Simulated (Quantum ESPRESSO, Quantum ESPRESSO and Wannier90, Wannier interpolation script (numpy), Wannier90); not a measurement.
## Zr: Hall response under strain

Aim: follow the Hall conductivities of Zr as the cell is strained.

Method: PBE, plane waves, spinors with spin–orbit coupling; Wannier interpolation, in Quantum ESPRESSO and Wannier90.

Most raw output is cut from this account.

## Step 1: The structure

The structure is hexagonal, space group P6_3/mmc (No. 194). The conventional cell has a = 3.232 Å, b = 3.232 Å, c = 5.147 Å, α = 90.00°, β = 90.00°, γ = 120.00°. Nearest to Zr lie 12 Zr at 3.18 to 3.23 Å.

The cell is taken from the Crystallography Open Database. 

## Step 2: Self-consistent run, Quantum ESPRESSO

Without spin–orbit coupling the spin Hall conductivity of a non-magnetic crystal vanishes, so the run uses two-component states. It also sets the energy scale for the windows of the Wannier step.

File scf.in:

```
&control
  calculation = 'scf', prefix = 'w', outdir = './tmp', pseudo_dir = './pseudo'
/
&system
  ibrav = 0, nat = 2, ntyp = 1
  ecutwfc = 56
  occupations = 'smearing', smearing = 'fd', degauss = 0.003675
  nbnd = 55
  noncolin = .true., lspinorb = .true.
/
&electrons
  conv_thr = 1e-09, mixing_beta = 0.4, mixing_mode = 'plain', electron_maxstep = 100
/
CELL_PARAMETERS angstrom
 3.23200000 0.00000000 0.00000000
 -1.61600000 2.79899410 0.00000000
 0.00000000 0.00000000 5.14700000
ATOMIC_SPECIES
 Zr 1.0 Zr.upf
ATOMIC_POSITIONS crystal
 Zr 0.33333333 0.66666667 0.25000000
 Zr 0.66666667 0.33333333 0.75000000
K_POINTS automatic
 8 8 4 0 0 0
```

Command:

```console
OMP_NUM_THREADS=1 mpirun -n 4 pw.x -nk 4 -in scf.in > scf.out
```

It took 28 s on 4 MPI ranks of Arm Neoverse V1, shared host; 1.8 min of CPU time.

Numbers from this step:

| Quantity | Value |
| --- | --- |
| Fermi energy | 14.16 eV |

The run, held to time reversal, converged; its Fermi energy lies at 14.16 eV on this program's zero.

## Step 3: Non-self-consistent run

This interface needs every point of a uniform mesh, without symmetry, and many empty states for the outer window.

File nscf.in:

```
&control
  calculation = 'nscf', prefix = 'w', outdir = './tmp', pseudo_dir = './pseudo', verbosity = 'low'
/
&system
  ibrav = 0, nat = 2, ntyp = 1
  ecutwfc = 56
  occupations = 'smearing', smearing = 'fd', degauss = 0.003675
  nbnd = 90
  noncolin = .true., lspinorb = .true.
  nosym = .true., noinv = .true.
/
&electrons
  conv_thr = 1e-09, mixing_beta = 0.4, mixing_mode = 'plain', electron_maxstep = 100, diago_full_acc = .true.
/
CELL_PARAMETERS angstrom
 3.23200000 0.00000000 0.00000000
 -1.61600000 2.79899410 0.00000000
 0.00000000 0.00000000 5.14700000
ATOMIC_SPECIES
 Zr 1.0 Zr.upf
ATOMIC_POSITIONS crystal
 Zr 0.33333333 0.66666667 0.25000000
 Zr 0.66666667 0.33333333 0.75000000
K_POINTS crystal
75
 0.0000000000 0.0000000000 0.0000000000 0.01333333
 0.0000000000 0.0000000000 0.3333333333 0.01333333
 0.0000000000 0.0000000000 0.6666666667 0.01333333
 ... (the rest of the uniform mesh)
```

Command:

```console
OMP_NUM_THREADS=1 mpirun -n 4 pw.x -nk 4 -in nscf.in > nscf.out
```

It took 1.9 min on 4 MPI ranks; 7.5 min of CPU time.

## Step 4: Overlaps, projections and spin matrices

Overlaps between neighbouring points give spreads and the position operator; the spin matrices serve the spin current.

File pw2wan.in:

```
&inputpp
  outdir = './tmp', prefix = 'w', seedname = 'w'
  write_mmn = .true., write_amn = .true., write_spn = .true., spn_formatted = .true.
/
```

Command:

```console
OMP_NUM_THREADS=1 mpirun -n 4 pw2wannier90.x -in pw2wan.in > pw2wannier90.out
```

The job ended after 30 s (4 MPI ranks; 2 min of CPU time).

## Step 5: Wannier90

The subspace is chosen for smoothness across the zone with the frozen states kept; with no localisation steps the functions are the projections of the trial orbitals on that subspace.

File w.win:

```
num_wann = 36
num_bands = 74
exclude_bands = 1-16
dis_win_max = 47.29
dis_froz_max = 17.16
dis_num_iter = 100
dis_conv_tol = 1e-7
dis_mix_ratio = 0.8
num_iter = 0
conv_tol = 1e-6
conv_window = 4
num_print_cycles = 50
guiding_centres = true
spinors = true
spn_formatted = true
write_u_matrices = true
begin projections
f=0.333333,0.666667,0.250000:s;p;d
f=0.666667,0.333333,0.750000:s;p;d
end projections
begin unit_cell_cart
ang
 3.23200000 0.00000000 0.00000000
 -1.61600000 2.79899410 0.00000000
 0.00000000 0.00000000 5.14700000
end unit_cell_cart
begin atoms_frac
Zr 0.33333333 0.66666667 0.25000000
Zr 0.66666667 0.33333333 0.75000000
end atoms_frac
mp_grid = 5 5 3
begin kpoints
 0.0000000000 0.0000000000 0.0000000000
 0.0000000000 0.0000000000 0.3333333333
 0.0000000000 0.0000000000 0.6666666667
 ... (the rest of the uniform mesh)
end kpoints
```

Command:

```console
OMP_NUM_THREADS=1 mpirun -n 4 wannier90.x w > wannier90.out
```

Wannier90's subspace iteration was stopped at its cap, which is common practice; the check of the interpolation is the first test of the model.

This step gave:

```yaml
gauge_invariant_spread: 41.68 Å²
diagonal_spread: 0.04437 Å²
off_diagonal_spread: 27.91 Å²
total_spread: 69.63 Å²
```

Interpolated by postw90 (geninterp) along a path through the zone, the model misses the run's bands near the Fermi energy by 26 meV r.m.s. (98 meV at most).

## Step 6: Berry-phase sums

The spin Berry curvature peaks sharply where spin–orbit coupling splits states near the Fermi energy, so the sum is repeated on finer meshes, and a temperature smooths the occupation step.

A script takes Wannier90's subspace and gauge as they are, with no iterations of its own, and reads the exact spin matrices. Pairs of states closer than 0.02 eV are damped in the spin and orbital sums (the key broadening serves the optics alone). Meshes are rounded to multiples of the Wannier mesh, and the results are averaged over the point group, which imposes its zeros and equalities. The key l_leaves_out drops the listed p shells from the orbital operator. 

File berry.in:

```
seed = w
model = wannier90
reduce_mesh = true
fermi_energy = 14.16355
temperature = 300
threads = 4
electrons = 8
meshes = 25 25 15  50 50 30  70 70 42
outer_window = 8.28 47.29
frozen_window = 8.28 17.16
l_leaves_out = 2 5  # p shells of the metals
broadening = 0.05
```

Command:

```console
python berry.py berry.in
```

It took 30 s on 4 threads; peak memory 0.42 GiB; 1.8 min of CPU time.

The model follows the run's bands within 1.5 eV of the Fermi energy to 26 meV r.m.s. and 98 meV at worst, inside the 50 and 400 meV that were set as limits.

On the meshes from coarse to fine the spin Hall component z:xy at 300 K reads -246, -259 and -249 (hbar/e) S/cm. The last step changes it by about 4 %.

T = 300 K, mesh [70, 70, 42]. Spin Hall conductivity against shift of the Fermi energy, zero at the neutral filling; values in (hbar/e) S/cm:

```csv
shift of the Fermi energy (eV),z:xy,x:yz,y:zx
-1.50,231,254,263
-1.35,373,186,201
-1.20,327,332,330
-1.05,336,194,193
-0.95,248,81.4,79.2
-0.80,246,41.5,34.4
-0.65,68.5,-10.5,14.2
-0.50,-46,10.2,14.5
-0.35,-75.3,189,196
-0.20,-92.1,26.1,28.1
-0.05,-267,-4.3,2.3
0.00,-249,-28.1,1.3
0.05,-182,-53.1,2.6
0.20,302,-101,23.3
0.35,50,-153,-103
0.50,-102,-207,-194
0.65,-480,-366,-378
0.80,-576,-606,-619
0.95,-286,-540,-536
1.05,-249,-454,-482
1.20,-76.1,-293,-361
1.35,-250,-235,-335
1.50,-331,-310,-383
```

## Step 7: SCF on spinors, Quantum ESPRESSO

The cell is changed (axial strain -0.040, counted from the unstrained cell), and the chain is run anew.

The cell differs from the one that the last finished run ended in (a 3.232 → 3.299 Å, b 3.232 → 3.299 Å, c 5.147 → 4.941 Å).

scf.in, as its differences from that of step 2:

```diff
@@ -14,5 +14,5 @@
 CELL_PARAMETERS angstrom
- 3.23200000 0.00000000 0.00000000
- -1.61600000 2.79899410 0.00000000
- 0.00000000 0.00000000 5.14700000
+ 3.29864619 0.00000000 0.00000000
+ -1.64932309 2.85671140 0.00000000
+ 0.00000000 0.00000000 4.94112000
 ATOMIC_SPECIES
@@ -23,2 +23,2 @@
 K_POINTS automatic
- 8 8 4 0 0 0
+ 7 7 4 0 0 0
```

Command:

```console
OMP_NUM_THREADS=1 mpirun -n 4 pw.x -nk 4 -in scf.in > scf.out
```

The job ended after 22 s (4 MPI ranks; 89 s of CPU time).

This step gave:

* Fermi energy: 14.17 eV

The run, held to time reversal, converged; its Fermi energy lies at 14.17 eV on this program's zero.

## Step 8: Wannier90

Wannier90 is run for this member, with no localisation steps.

w.win, as its differences from that of step 5:

```diff
@@ -3,4 +3,4 @@
 exclude_bands = 1-16
-dis_win_max = 47.29
-dis_froz_max = 17.16
+dis_win_max = 47.04
+dis_froz_max = 17.17
 dis_num_iter = 100
@@ -22,5 +22,5 @@
 ang
- 3.23200000 0.00000000 0.00000000
- -1.61600000 2.79899410 0.00000000
- 0.00000000 0.00000000 5.14700000
+ 3.29864619 0.00000000 0.00000000
+ -1.64932309 2.85671140 0.00000000
+ 0.00000000 0.00000000 4.94112000
 end unit_cell_cart
```

Command:

```console
OMP_NUM_THREADS=1 mpirun -n 4 wannier90.x w > wannier90.out
```

Wannier90's subspace iteration was stopped at its cap, which is common practice; the check of the interpolation is the first test of the model.

This step gave:

| Property | Result |
| --- | --- |
| gauge-invariant spread | 41.43 Å² |
| diagonal spread | 0.04167 Å² |
| off-diagonal spread | 27.90 Å² |
| total spread | 69.37 Å² |

Interpolated by postw90 (geninterp) along a path through the zone, the model misses the run's bands near the Fermi energy by 26 meV r.m.s. (130 meV at most).

## Step 9: Sums over the zone

The same sums are made on Wannier90's model.

File berry.in:

```
seed = w
model = wannier90
reduce_mesh = true
fermi_energy = 14.17313
temperature = 300
threads = 4
electrons = 8
meshes = 25 25 15  50 50 30  70 70 42
outer_window = 8.29 47.04
frozen_window = 8.29 17.17
l_leaves_out = 2 5  # p shells of the metals
broadening = 0.05
```

Command:

```console
python berry.py berry.in
```

Run time: 29 s. Hardware: 4 threads; peak memory 0.42 GiB.

The model follows the run's bands within 1.5 eV of the Fermi energy to 26 meV r.m.s. and 130 meV at worst, inside the 50 and 400 meV that were set as limits.

On the meshes from coarse to fine the spin Hall component z:xy at 300 K reads -280, -310 and -304 (hbar/e) S/cm. The last step changes it by about 2 %.

## Step 10: The other members

The remaining members follow the same steps, on meshes that follow the cell. Their meshes and the values on the three meshes of the zone sum are listed; a run whose values don't stand shows the reason.

```csv
run,SCF mesh,Wannier mesh,finest sum,spin Hall value on the three meshes
axial strain -0.030,7×7×4,5×5×3,70×70×42,"-251, -274, -270"
axial strain -0.020,7×7×4,5×5×3,70×70×42,"-241, -257, -251"
axial strain -0.010,7×7×4,5×5×3,70×70×42,"-239, -250, -242"
axial strain +0.010,8×8×4,5×5×3,70×70×42,"-246, -267, -255"
axial strain +0.020,8×8×4,5×5×3,70×70×42,"-274, -293, -290"
axial strain +0.030,8×8×4,5×5×3,70×70×42,"-278, -285, -280"
axial strain +0.040,8×8×4,5×5×3,70×70×42,"-316, -291, -291"
```

## Step 11: Side by side

```csv
run,spin Hall conductivity ((hbar/e) S/cm),"miss along the path near the Fermi energy, r.m.s. (eV)"
unstrained,-249,0.0265
axial strain -0.040,-304,0.0258
axial strain -0.030,-270,0.017
axial strain -0.020,-251,0.0193
axial strain -0.010,-242,0.0258
axial strain +0.010,-255,0.0274
axial strain +0.020,-290,0.0283
axial strain +0.030,-280,0.0311
axial strain +0.040,-291,0.0314
```

The runs together, line y:zx. Table of spin Hall conductivity, y:zx by shift of the Fermi energy, zero at the neutral filling; values in (hbar/e) S/cm:

| shift of the Fermi energy (eV) | unstrained | axial strain -0.040 | axial strain -0.030 | axial strain -0.020 | axial strain -0.010 | axial strain +0.010 |
| --- | --- | --- | --- | --- | --- | --- |
| -1.4 | 208 | 171 | 178 | 187 | 201 | 209 |
| -1.2 | 330 | 316 | 314 | 318 | 329 | 336 |
| -1.0 | 116 | 84.8 | 104 | 114 | 114 | 117 |
| -0.8 | 34.4 | 17.8 | 24.5 | 28.4 | 31.7 | 35.7 |
| -0.6 | 11.3 | 55.5 | 30.7 | 13.6 | 11.0 | 12.0 |
| -0.4 | 96.6 | 166 | 200 | 199 | 183 | 49.2 |
| -0.2 | 28.1 | 53.2 | 42.1 | 41 | 36.4 | 13.6 |
| 0.0 | 1.30 | -11.2 | -6.10 | -1.20 | -0.700 | -5.80 |
| 0.2 | 23.3 | -34.4 | -12.1 | 6.9 | 15.7 | 13.5 |
| 0.4 | -141 | -96.7 | -79.9 | -82.4 | -96.9 | -179 |
| 0.6 | -287 | -436 | -350 | -261 | -238 | -302 |
| 0.8 | -619 | -557 | -618 | -670 | -673 | -516 |
| 1.0 | -438 | -399 | -383 | -375 | -341 | -663 |
| 1.2 | -361 | -102 | -221 | -283 | -287 | -449 |
| 1.4 | -349 | -452 | -467 | -410 | -342 | -340 |

The three components z:xy, x:yz and y:zx, in (ħ/e) S/cm:

```
                run  z:xy  x:yz  y:zx
         unstrained  -249   -28     1
axial strain -0.040  -304   -18   -11
axial strain -0.030  -270   -22    -6
axial strain -0.020  -251   -24    -1
axial strain -0.010  -242   -26    -1
axial strain +0.010  -255   -36    -6
axial strain +0.020  -290   -54   -20
axial strain +0.030  -280   -69   -39
axial strain +0.040  -291  -106   -74
```

## Step 12: A fit, tried on a run left out

If no state crosses the Fermi energy abruptly, the value should move smoothly with the strain ε, and a parabola σ = c0 + c1 ε + c2 ε² should hold the slope and its change. Runs flagged as in doubt, or whose last mesh step exceeds 10 %, are not used. The run “axial strain +0.010” is left out of the fit.

```csv
ε,computed ((hbar/e) S/cm),fit,residual
-0.040,-304,-294,-10
-0.030,-270,-274,4
-0.020,-251,-260,9
-0.010,-242,-252,10
0.000,-249,-250,1
0.020,-290,-264,-26
0.030,-280,-281,1
0.040,-291,-303,12
```

Least squares gives c0 = -250.2, c1 = -113.9 and c2 = -29920 (hbar/e) S/cm, with an r.m.s. residual of 12. At ε = 0.010 the fit gives (-250.2) + (-113.9) × (0.010) + (-29920) × (0.010)² = -254, and the run left out has -255.

## Step 13: What came out

* spin Hall conductivity z:xy, unstrained: -249 (hbar/e) S/cm
* spin Hall conductivity z:xy, axial strain -0.040: -304 (hbar/e) S/cm
* spin Hall conductivity z:xy, axial strain -0.030: -270 (hbar/e) S/cm
* spin Hall conductivity z:xy, axial strain -0.020: -251 (hbar/e) S/cm
* spin Hall conductivity z:xy, axial strain -0.010: -242 (hbar/e) S/cm
* spin Hall conductivity z:xy, axial strain +0.010: -255 (hbar/e) S/cm
* spin Hall conductivity z:xy, axial strain +0.020: -290 (hbar/e) S/cm
* spin Hall conductivity z:xy, axial strain +0.030: -280 (hbar/e) S/cm
* spin Hall conductivity z:xy, axial strain +0.040: -291 (hbar/e) S/cm

**Reading.** The component that moves most, x:yz, spans -106 to -18 (ħ/e) S/cm over the 9 runs whose values stand, and z:xy spans -304 to -242. Atoms moved with the cell and were not relaxed. The residuals aren't small against the spread, which can be noise of the meshes and models or real steps; the runs don't tell which. The fit misses the run left out by 1 (hbar/e) S/cm, against a spread of 62 over the series. All runs share the errors of the recipe, which such a test can't show. Axial strain changes the main axis by the stated share at fixed volume. Only the intrinsic part is computed; wherever there are carriers, scattering adds side-jump and skew parts of either sign.

[Logs and program files are shortened in this print: banners, set-up blocks, solver, clock and traceback lines can be left out without a mark of their own.]

[Logs are printed without paths, hosts, clocks, repeated set-up lines and the standing remarks that a program may print on its own settings, such as how far it seeks lower states.]

[Hosts, paths, dates, database ids (printed as entryN), source tags and the programs' standing remarks are cut or masked in the printed files.]

[Where a cell is said to come from a database of computed structures, the database is the Materials Project.]

[Lattice constants of own cells that a recipe calls measured were typed without a cited source.]

[This study's Quantum ESPRESSO runs used version 7.5.]
